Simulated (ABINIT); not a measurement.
# SrTiO3 (Tausonite): G0W0 with and without spin-orbit coupling, part 2 of 2

Is the spin-orbit change of the gap of SrTiO3 (Tausonite) the same in DFT and in GW?

ABINIT 10.8.3; PBE and many-body steps on it, plane waves. Known limits of the many-body steps: not at the basis limit; screening head approximate; no spin-orbit coupling in some runs; coarse k mesh.

So far. Step 4 (Scalar-relativistic): The gap on the mesh goes from 1.91 eV to 3.51 eV, a correction of +1.61 eV. Step 5 (Empty states on the mesh, 4×4×4 mesh, 160 bands): On this mesh the gap is 1.874 eV.

### Step 7. With spin-orbit coupling

This step: G0W0 on PBE with spin-orbit coupling, plane waves, norm-conserving pseudopotentials.

File run.abi:

```
acell 3*1.0 Angstrom
rprim 
  3.905280000000 0.000000000000 0.000000000000
  0.000000000000 3.905280000000 0.000000000000
  0.000000000000 0.000000000000 3.905280000000
ntypat 3
znucl 38 22 8
natom 5
typat 1 2 3 3 3
xred 
  0.500000000000 0.500000000000 0.500000000000
  0.000000000000 0.000000000000 0.000000000000
  0.500000000000 0.000000000000 0.000000000000
  0.000000000000 0.500000000000 0.000000000000
  0.000000000000 0.000000000000 0.500000000000
pp_dirpath "pseudos"
pseudos "Sr.upf, Ti.upf, O.upf"
ecut 38
nspinor 2
ngkpt 4 4 4
nshiftk 1
shiftk 0 0 0
kptopt 1
chksymbreak 0
istwfk *1
occopt 1
irdwfk 1
optdriver 4
nband 146
gwcalctyp 0
ecutsigx 38
symsigma 0
nkptgw 2
kptgw 
  0.5000000000 0.5000000000 0.5000000000
  0.0000000000 0.0000000000 0.0000000000
bdgw 
  37 44
  37 44
ecuteps 4.4
irdscr 1
ppmodel 1
indata_prefix "in"
outdata_prefix "out"
tmpdata_prefix "tmp"
```

Command:

```console
$ OMP_NUM_THREADS=1 mpirun -n 8 abinit run.abi > log
```

Numbers of over 12 decimals in the logs are rounded to 6 here.

Output:

```text
.Version 10.8.3 of ABINIT. v10.8.2 released Aug 2026.

 Symmetries : space group Pm -3 m (#221); Bravais cP (primitive cubic)
[... echo of the input left out ...]
== DATASET  1 ==================================================================
-   mpi_nproc: 8, omp_nthreads: 1 (-1 if OMP is not activated)

--- !DatasetInfo
iteration_state: {dtset: 1, }
dimensions: {natom: 5, nkpt: 10, mband: 146, nsppol: 1, nspinor: 2, nspden: 1, mpw: 4632, }
cutoff_energies: {ecut:  38.0, pawecutdg:  -1.0, }
electrons: {nelect:   4.00000000E+01, charge:   0.00000000E+00, occopt:   1.00000000E+00, tsmear:   1.00000000E-02, }

 SIGMA: Calculation of the GW corrections

 Based on a program developped by R.W. Godby, V. Olevano, G. Onida, and L. Reining.
 Incorporated in ABINIT by V. Olevano, G.-M. Rignanese, and M. Torrent.
.Using double precision arithmetic ; gwpc =  8

[... cell and pseudopotentials left out ...]
--------------------------------------------------------------------------------

 ==== K-mesh for the wavefunctions ====
 Number of points in the irreducible wedge :    10
[... list of points left out ...]
 Together with 48 symmetry operations and time-reversal symmetry
 yields    64 points in the full Brillouin Zone.

 ==== Q-mesh for screening function ====
 Number of points in the irreducible wedge :    10
[... list of points left out ...]
 Together with 48 symmetry operations and time-reversal symmetry
 yields    64 points in the full Brillouin Zone.

 vcoul_init : cutoff-mode = AUXILIARY_FUNCTION
 q-points for optical limit:   1
     1)      0.000010    0.000020    0.000030
 setmesh: FFT mesh size selected  =    45x   45x   45
          total number of points  =        91125

 Number of electrons calculated from density =   40.0000; Expected =   40.0000
[...]
number of omega for Sigma on real axis              0
 max omega for Sigma on real axis  [eV]           0.00
 zcut for avoiding poles [eV]                     0.10

 EPSILON^-1 parameters (SCR file):
 dimension of the eps^-1 matrix on file            179
 dimension of the eps^-1 matrix used               179
 number of plane-waves for wavefunctions          4457
 number of bands                                   146
 number of q-points in IBZ                          10
 number of frequencies                               2
 number of real frequencies                          1
 number of imag frequencies                          1

 matrix elements of self-energy operator (all in [eV])

 Perturbative Calculation

--- !SelfEnergy_ee
iteration_state: {dtset: 1, }
kpoint     : [   0.500,    0.500,    0.500, ]
spin       : 1
KS_gap     :    4.484
QP_gap     :    6.404
Delta_QP_KS:    1.920
data: !SigmaeeData |
     Band     E0 <VxcDFT>   SigX SigC(E0)      Z dSigC/dE  Sig(E)    E-E0       E
       37   6.937 -20.189 -25.177   5.273   0.770  -0.298 -19.969   0.220   7.157
       38   6.937 -20.189 -25.176   5.273   0.770  -0.298 -19.969   0.220   7.157
       39   6.937 -20.189 -25.173   5.271   0.770  -0.298 -19.968   0.221   7.158
[...]
--- !SelfEnergy_ee
iteration_state: {dtset: 1, }
kpoint     : [   0.000,    0.000,    0.000, ]
spin       : 1
KS_gap     :    2.214
QP_gap     :    3.828
Delta_QP_KS:    1.614
data: !SigmaeeData |
     Band     E0 <VxcDFT>   SigX SigC(E0)      Z dSigC/dE  Sig(E)    E-E0       E
[...]
43   8.811 -18.903 -11.474  -5.110   0.785  -0.274 -17.082   1.821  10.632
       44   8.811 -18.903 -11.474  -5.110   0.785  -0.274 -17.082   1.821  10.632

== END DATASET(S) ==============================================================
================================================================================

 -outvars: echo values of variables after computation  --------
           etotal      0.0000000000E+00
            nband         146
             nkpt          10
          spgroup         221
 [... the other variables as echoed above ...]

 Calculation completed.
```

Elapsed: 77 s, on 8 MPI ranks of Arm Neoverse V2, shared host; peak memory 3 GiB.

Numbers from this step:

```
G0W0 gap on the points computed              : 3.474 eV
starting gap on the mesh                     : 1.874 eV
k of the valence top                         : 0.5, 0.5, 0.5
k of the conduction bottom                   : 0, 0, 0
Z at the valence top                         : 0.77
Z at the conduction bottom                   : 0.785
least direct G0W0 gap on the computed points : 3.828 eV
```

Against G0W0 in ABINIT (4×4×4 mesh, 73 bands, screening to 119.7 eV, Godby-Needs plasmon pole), the gap moves by −0.041 eV.

### Step 8. The runs together

Times are wall times on 8 MPI ranks of Arm Neoverse V2, shared host, good to a factor of about two. A run's time includes the screening step that it read.

```csv
run,mesh,bands,screening cutoff (eV),DFT gap (eV),gap on the mesh (eV),direct (eV),ε∞ used,time
scalar-relativistic,4×4×4,73,119.7,1.908,3.515,3.885,7.46,20 s
with spin-orbit coupling,4×4×4,146,119.7,1.874,3.474,3.828,7.51,3.2 min
```

### Step 9. Outcome

| Quantity | Value |
| --- | --- |
| scalar-relativistic | 3.515 eV |
| with spin-orbit coupling | 3.474 eV |
| known limits | not at the basis limit; screening head approximate; no spin-orbit coupling in some runs; coarse k mesh |

With spin-orbit coupling: −0.041 eV against scalar-relativistic, −0.033 eV of it in the start. Against experiment, by with spin-orbit coupling: the direct gap of 3.83 eV lies +0.06 eV from the measured 3.77 eV (direct, 300 K, 2013). An exciton line or allowed optical edge lies below the quasiparticle gap by the binding energy; a forbidden edge can push the onset above it. These are gaps on the mesh, at modest bands and cutoff. The calculation has static nuclei and no excitons; a measured gap holds zero-point and thermal motion, which mostly lowers it. Bands and cutoff are finite, so the gap is not at the basis limit. The miss can reach some tenths of an eV and take either sign; the mesh is an error of its own. In the G0W0 runs levels were corrected at 2 k points alone, so a gap called «on the mesh» is the least over those, and an edge elsewhere would be missed. The 4×4×4 mesh is coarse for this cell, which bears on the long-range parts of exchange and screening. This is the ideal cubic cell; many perovskites, halides above all, are cubic only on average, and local tilts or off-centring can widen the gap. The long-wavelength limit of the screening leaves out the non-local commutator, which shifts ε∞.

[Paths, hosts, dates, memory and timing lines, banners, echoed tables and standing remarks are left out of the program output.]

[Logs are printed without paths, hosts, clocks, repeated set-up lines and the standing remarks that a program may print on its own settings, such as how far it seeks lower states.]

[Runs of the session that timed out or met a known fault of the program may be left out.]

[Hosts, paths, dates, database ids (printed as entryN), source tags and the programs' standing remarks are cut or masked in the printed files.]

[G0W0 gaps are taken among the corrected bands and points alone; a level outside them can change the order at an edge.]

[Where the unnamed code stands beside ABINIT at settings called matched, ABINIT's density can come from a denser mesh and the files from another edition; pairs whose starting gaps differed by over 0.03 eV were left out, so agreement reads better than it is.]
